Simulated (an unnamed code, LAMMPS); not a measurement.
## Structural relaxation of a frame of liquid 50SiO2-23Al2O3-12ZnO-12Li2O-4CoO (mol %) from 3000 K (86 atoms)

How does a frame of liquid 50SiO2-23Al2O3-12ZnO-12Li2O-4CoO (mol %) from 3000 K (86 atoms) relax, and what do bonds, charges and levels look like afterwards?

Calculated with the unnamed code; Kohn-Sham DFT, RPBE, PAW (set soft_2), plane waves.

## Step 1: The starting structure

The cell holds 86 atoms: 13 Si, 12 Al, 3 Zn, 6 Li, 1 Co and 51 O. Cell: a = 10.255 Å, b = 10.255 Å, c = 10.255 Å, α = 90.0°, β = 90.0°, γ = 90.0°. 86 atoms (13 Si, 12 Al, 3 Zn, 6 Li, 1 Co, 51 O) placed at random at 2.77 g/cm³, melted at 4000 K for 10 ps at fixed volume with the Morse and Coulomb pair potential with partial charges (Pedone, Malavasi, Menziani, Cormack and Segre, J. Phys. Chem. B 110, 11780 (2006)). Snapshot at the end of a hold of 10 ps at 3000 K and fixed volume.

Before any run, some limits are plain. The network of bonds at the start is that of the classical potential that made the cell. Without a Hubbard term or exact exchange, open shells on Co are likely too delocalised. Sampling is at Γ alone, for a cell whose shortest periodic width is 10 Å.

## Step 2: Single point at the start

The forces at the start show how far the geometry lies from a minimum of this functional.

File input.yaml:

```yaml
crystal:
  lattice:
    - [10.2548, 0.0, 0.0]
    - [0.0, 10.2548, 0.0]
    - [0.0, 0.0, 10.2548]
  atoms:
    - { symbol: Si, position: [0.79742, 0.20878, 0.77809] }
    - { symbol: Si, position: [0.6115, 0.578, 0.34508] }
    - { symbol: Si, position: [0.16517, 0.09696, 0.5041] }
    - { symbol: Si, position: [0.92937, 0.57099, 0.11051] }
    [... 76 atom lines left out ...]
    - { symbol: O, position: [0.20622, 0.71095, 0.123] }
    - { symbol: O, position: [0.26783, 0.55679, 0.58874] }
    - { symbol: O, position: [0.00116, 0.5568, 0.23488] }
    - { symbol: O, position: [0.43614, 0.27091, 0.80715] }
    - { symbol: O, position: [0.16919, 0.01674, 0.87115] }
    - { symbol: O, position: [0.50838, 0.51431, 0.25214] }
magnetization:
  spin_polarized: true
kpoints:
  mp_grid: { grid: [1, 1, 1] }
hamiltonian:
  xc: rpbe
scf:
  occupations: { method: gaussian, width: 0.025 }
output:
  forces: true
  stress: true
  populations: intrinsic
  dos:
    method: { smearing: { sigma: 0.1 } }
    de: 0.1
    projected: { site_lists: { Al: [Al], Co: [Co], Li: [Li], O: [O], Si: [Si] } }
  eigenvalues: true
```

On the command line:

```sh
> dft run input.yaml --threads 4 --pin off --max-ram 8192MiB --backend cpu --events-out ev --progress --plain --runs-dir out
```

Wall time 33 s (4 threads of Intel Xeon 6975P-C (Granite Rapids), shared host); peak memory 2.3 GiB; 2.1 min of CPU time.

The program notes that the stability of the SCF solution was not settled.

The run gave:

* free energy: -60202.6485 eV
* free energy per atom: -700.0308 eV/atom
* SCF cycles: 48
* pressure: 6.778 GPa
* r.m.s. force component: 2.721 eV/Å
* longest force: 10.9 eV/Å
* Fermi energy: 5.462 eV
* gap (highest filled to lowest empty level): 0.0774 eV
* total moment: 3 μB
* absolute moment: 3.095 μB

The r.m.s. force component of 2.7 eV/Å and the pressure of 6.8 GPa set the starting point.

Length of the force by element:

```
element  coordination  atoms  mean length of the force (eV/Å)  spread  least  most
     Al           all     12                             4.09    1.78  0.938  6.48
     Co           all      1                             2.23       0   2.23  2.23
     Li           all      6                            0.914   0.519  0.232  1.92
      O           all     51                             3.85    2.36  0.881  10.3
     Si           all     13                             6.37    2.48   2.38  10.9
     Zn           all      3                             2.16  0.0641   2.07  2.21
```

## Step 3: Cell and atoms relaxed

The cell is relaxed with the atoms, since the starting lattice needn't suit this functional.

input.yaml, the sections that differ from step 2:

```yaml
output:
  forces: true
relax:
  f_tol: 0.05
  max_steps: 133
  cell: {}
# crystal, magnetization, kpoints, hamiltonian, scf: as in step 2
```

It took 12 min on 4 threads; peak memory 2.4 GiB.

Step by step (22 of 68):

```
step  energy less that of the first step (eV)  largest force component (eV/Å)  pressure (GPa)  volume (Å³)
   1                                   0.0000                          9.9990            6.78      1078.40
   4                                 -33.5823                          1.3768            0.76      1078.96
   7                                 -39.8611                          0.9272           -0.33      1110.55
  11                                 -41.9677                          0.7188            0.20      1122.23
  14                                 -42.8448                          0.4376            0.01      1123.69
  17                                 -43.5149                          0.3571           -0.03      1127.89
  20                                 -43.8179                          0.2040            0.14      1132.20
  23                                 -43.8788                          0.0808           -0.03      1133.04
  27                                 -43.9441                          0.1108            0.01      1128.46
  30                                 -44.0535                          0.1589           -0.03      1121.41
  33                                 -44.1539                          0.2153            0.06      1118.95
  36                                 -44.3033                          0.2836           -0.09      1116.89
  39                                 -44.3541                          0.6023            0.18      1120.49
  42                                 -44.4879                          0.0876           -0.05      1120.11
  46                                 -44.5510                          0.1730           -0.01      1120.73
  49                                 -44.5708                          0.2246           -0.07      1125.06
  52                                 -44.6401                          0.2609           -0.13      1130.58
  55                                 -44.7018                          0.1083           -0.06      1135.12
  58                                 -44.7145                          0.0466           -0.01      1136.01
  62                                 -45.2041                          0.0850           -0.11      1150.24
  65                                 -45.2076                          0.0371            0.00      1154.34
  68                                 -45.2665                          0.0361            0.04      1155.45
```

Relaxation steps 31, 39, 47, 51, 61 were tried and not accepted.

```
     cell as run  before   after  change
           a (Å)  10.255  11.017  +7.4 %
           b (Å)  10.255   9.817  -4.3 %
           c (Å)  10.255  10.695  +4.3 %
           α (°)   90.00   92.59  +2.9 %
           β (°)   90.00   90.35  +0.4 %
           γ (°)   90.00   90.77  +0.9 %
volume (Å³/atom)   12.54   13.44  +7.1 %
```

The atoms that moved most (Å, as changes of fractional coordinates times the final cell):

```
atom      dx      dy      dz  length
Li30  -0.518  -2.506  -1.370   2.903
Li32   0.884   1.137  -1.778   2.288
Li34  -0.927   1.928   0.170   2.146
 O49   1.150  -0.333  -1.101   1.627
Li31   1.523  -0.406   0.315   1.608
Li33  -1.170  -0.733   0.216   1.398
Li29   0.866  -0.631   0.888   1.392
 O44  -0.359   0.827  -0.983   1.333
```

The relaxation changed the energy by -526 meV/atom, and atoms moved by 0.90 Å r.m.s., 2.9 Å at most.

## Step 4: Distances and neighbours after relaxation

Bonds before and after, by the cutoffs listed below:

```
pair  bonds before  bonds after  mean before (Å)  mean after (Å)  spread before (Å)  spread after (Å)
O-Si            52           52            1.666           1.649              0.150             0.038
O-Al            49           51            1.862           1.836              0.200             0.095
O-Li            19           19            2.203           2.043              0.201             0.164
O-Zn             7            9            2.043           1.958              0.189             0.108
O-Co             2            4            1.936           2.032              0.043             0.098
```

Density 2.59 g/cm³, 13.44 Å³ an atom.

Pair distribution functions g(r), in bins of 0.2 Å:

```
r (Å)  total   O-O   O-Si  O-Al  O-Li  O-Zn  O-Co
 1.50   0.10  0.00   0.56  0.00  0.00  0.00  0.00
 1.70   3.12  0.00  12.70  4.87  0.48  0.00  0.00
 1.90   1.54  0.00   0.00  5.85  3.65  5.05  4.75
 2.10   0.37  0.00   0.00  0.55  1.73  2.06  4.00
 2.30   0.10  0.00   0.00  0.15  0.89  0.00  0.00
 2.50   0.35  0.66   0.00  0.00  0.26  1.83  0.00
 2.70   1.57  3.94   0.00  0.00  0.84  0.39  0.00
 2.90   0.88  1.89   0.00  0.09  0.18  0.00  0.00
 3.10   1.01  0.99   0.07  0.38  0.62  0.95  0.00
 3.30   1.06  0.90   0.76  0.34  0.69  1.13  0.00
 3.50   0.91  0.90   0.92  0.98  0.85  1.21  0.74
 3.70   0.90  0.67   1.42  1.31  1.11  0.22  1.97
 3.90   0.78  0.44   1.00  0.95  1.60  1.36  1.20
 4.10   1.19  0.67   2.19  1.73  1.26  0.88  2.16
 4.30   1.29  0.69   1.67  2.04  1.62  1.79  2.91
 4.50   1.08  0.87   1.30  1.38  1.41  1.03  0.89
 4.70   1.13  1.28   0.79  1.12  1.17  1.51  1.65
```

Bonds by pair of elements; cutoffs follow the first minimum of g(r), held within bounds set by covalent radii, and pairs that aren't listed don't count as bonded:

```
pair A-B  cutoff (Å)  bonds  mean length (Å)  spread (Å)  shortest (Å)  B about A  A about B
    O-Si        2.12     52             1.65       0.038          1.59       1.02          4
    O-Al        2.49     51             1.84       0.095          1.70          1       4.25
    O-Li        2.48     19             2.04       0.164          1.78      0.373       3.17
    O-Zn        2.33      9             1.96       0.108          1.82      0.176          3
    O-Co        2.55      4             2.03       0.098          1.92      0.078          4
```

How many atoms have how many bonded neighbours:

```
element  mean   2   3   4  5
     Al  4.25   0   0   9  3
     Co     4   0   0   1  0
     Li  3.17   0   5   1  0
      O  2.65  19  31   1  0
     Si     4   0   0  13  0
     Zn     3   1   1   1  0
```

Bond angles, per cent of each kind in bins of 5°:

```
angle (°)  O-Al-O  O-Si-O  Al-O-Si  O-Li-O  Al-O-Al
    65–70     0.0     0.0      0.0     4.8      0.0
    70–75     0.0     0.0      0.0     0.0      0.0
    75–80     2.4     0.0      0.0     0.0      0.0
    80–85     5.9     0.0      0.0     9.5      0.0
    85–90     3.6     0.0      4.0     4.8      0.0
    90–95    10.7     1.3      0.0     4.8     20.0
   95–100     7.1     1.3      4.0    14.3      0.0
  100–105    14.3    15.4      0.0     0.0      0.0
  105–110    16.7    37.2      0.0     9.5      0.0
  110–115    15.5    30.8      4.0     9.5     15.0
  115–120     5.9    12.8      8.0     0.0      0.0
  120–125     3.6     1.3     16.0    19.0     20.0
  125–130     2.4     0.0     16.0     0.0     10.0
  130–135     3.6     0.0     12.0     9.5      0.0
  135–140     2.4     0.0     12.0     0.0     15.0
  140–145     2.4     0.0      4.0     4.8     10.0
  145–150     0.0     0.0      8.0     4.8      0.0
  150–155     0.0     0.0      0.0     0.0      5.0
  155–160     1.2     0.0      8.0     4.8      5.0
  160–165     1.2     0.0      0.0     0.0      0.0
  165–170     0.0     0.0      0.0     0.0      0.0
  170–175     0.0     0.0      4.0     0.0      0.0
  175–180     1.2     0.0      0.0     0.0      0.0
```

Bond angles (no mean is given where the spread exceeds 20°):

```
  angle  count  mean (°)  spread (°)
 O-Al-O     84       108        18.1
 O-Si-O     78       109           5
Al-O-Si     25       131        17.7
 O-Li-O     21         -           -
Al-O-Al     20       124        19.8
```

Oxygen atoms by the number of network formers (Si, P, Ge, B, Al, As, Ga) bound to them:

```
network formers bound to O  O atoms  per cent
                         0        0         0
                         1        6      11.8
                         2       38      74.5
                         3        7      13.7
```

Network units: each former by its oxygen neighbours and how many of them bridge to another former:

```
former  O neighbours  bridging O  atoms
    Si             4           3      2
    Si             4           4     11
    Al             4           3      2
    Al             4           4      7
    Al             5           4      2
    Al             5           5      1
```

Bond length by coordination (bonds to H left out):

```
element  coordination  atoms  mean bond length (Å)
     Al             4      9                  1.80
     Al             5      3                  1.91
     Li             3      5                  2.02
     Li             4      1                  2.13
      O             2     19                  1.67
      O             3     31                  1.85
      O             4      1                  2.05
     Zn             2      1                  1.83
     Zn             3      1                  1.96
     Zn             4      1                  2.02
```

Rings of the network by King's shortest-path rule, up to 12 atoms, one path for each pair of neighbours; H, halogens, alkali and alkaline-earth atoms are left out, and the last column divides by all other atoms, bonded or not:

```
ring size (atoms)  rings  per network atom
                4      6             0.075
                6     10             0.125
                8     17             0.212
               10     23             0.288
               12     19             0.238
```

By these cutoffs 75 % of Al atoms have 4, all Co atoms have 4, 83 % of Li atoms have 3 and 61 % of O atoms have 3 bonded neighbours. Counting bonds to Si and Al alone, not to Co and Zn, 74 % of the oxygens join two of these atoms and 12 % one; 14 % join three. The commonest Si unit has 4 oxygens, 4 of them shared with other formers (11 of 13 atoms). Rings of 10 atoms are the most common (31 % of those counted); sizes run from 4 to 12, where the search stops.

## Step 5: Single point at the relaxed geometry

One more single point at the end of the walk gives the fuller output and checks the residual forces.

File input.yaml:

```yaml
crystal:
  lattice:
    - [11.01671, -0.07023, -0.03344]
    - [-0.07023, 9.81437, -0.23171]
    - [-0.03344, -0.23171, 10.6926]
  atoms:
    - { symbol: Si, position: [0.7838, 0.25282, 0.75407] }
    - { symbol: Si, position: [0.54982, 0.58366, 0.36259] }
    - { symbol: Si, position: [0.16605, 0.08635, 0.53227] }
    - { symbol: Si, position: [0.91591, 0.56581, 0.0747] }
    [... 76 atom lines left out ...]
    - { symbol: O, position: [0.17837, 0.72185, 0.11833] }
    - { symbol: O, position: [0.3315, 0.49704, 0.63799] }
    - { symbol: O, position: [0.94592, 0.54518, 0.22022] }
    - { symbol: O, position: [0.41863, 0.26613, 0.85515] }
    - { symbol: O, position: [0.18466, 0.00639, 0.8664] }
    - { symbol: O, position: [0.42134, 0.50804, 0.33449] }
magnetization:
  spin_polarized: true
kpoints:
  mp_grid: { grid: [1, 1, 1] }
hamiltonian:
  xc: rpbe
scf:
  occupations: { method: gaussian, width: 0.025 }
output:
  forces: true
  stress: true
  populations: true
  dos:
    method: { smearing: { sigma: 0.1 } }
    de: 0.1
    projected: { site_lists: { Al: [Al], Co: [Co], Li: [Li], O: [O], Si: [Si] } }
  eigenvalues: true
  write_density: true
  write_potential: true
  volumetric_format: npy
  elf: true
```

It took 26 s on 4 threads; peak memory 2.4 GiB; 98 s of CPU time.

Read from the output:

| Item | Value |
| --- | --- |
| free energy | -60247.9150 eV |
| free energy per atom | -700.5572 eV/atom |
| SCF cycles | 25 |
| pressure | 0.03832 GPa |
| r.m.s. force component | 0.01089 eV/Å |
| longest force | 0.04234 eV/Å |
| Fermi energy | 4.647 eV |
| gap (highest filled to lowest empty level) | 1.048 eV |
| total moment | 3 μB |
| absolute moment | 3.053 μB |
| spilling of the projection | 0.0105 |

(Part 1 of 2 ends here.)

[Logs are printed without paths, hosts, clocks, repeated set-up lines and the standing remarks that a program may print on its own settings, such as how far it seeks lower states.]

[Hosts, paths, dates, database ids (printed as entryN), source tags and the programs' standing remarks are cut or masked in the printed files.]
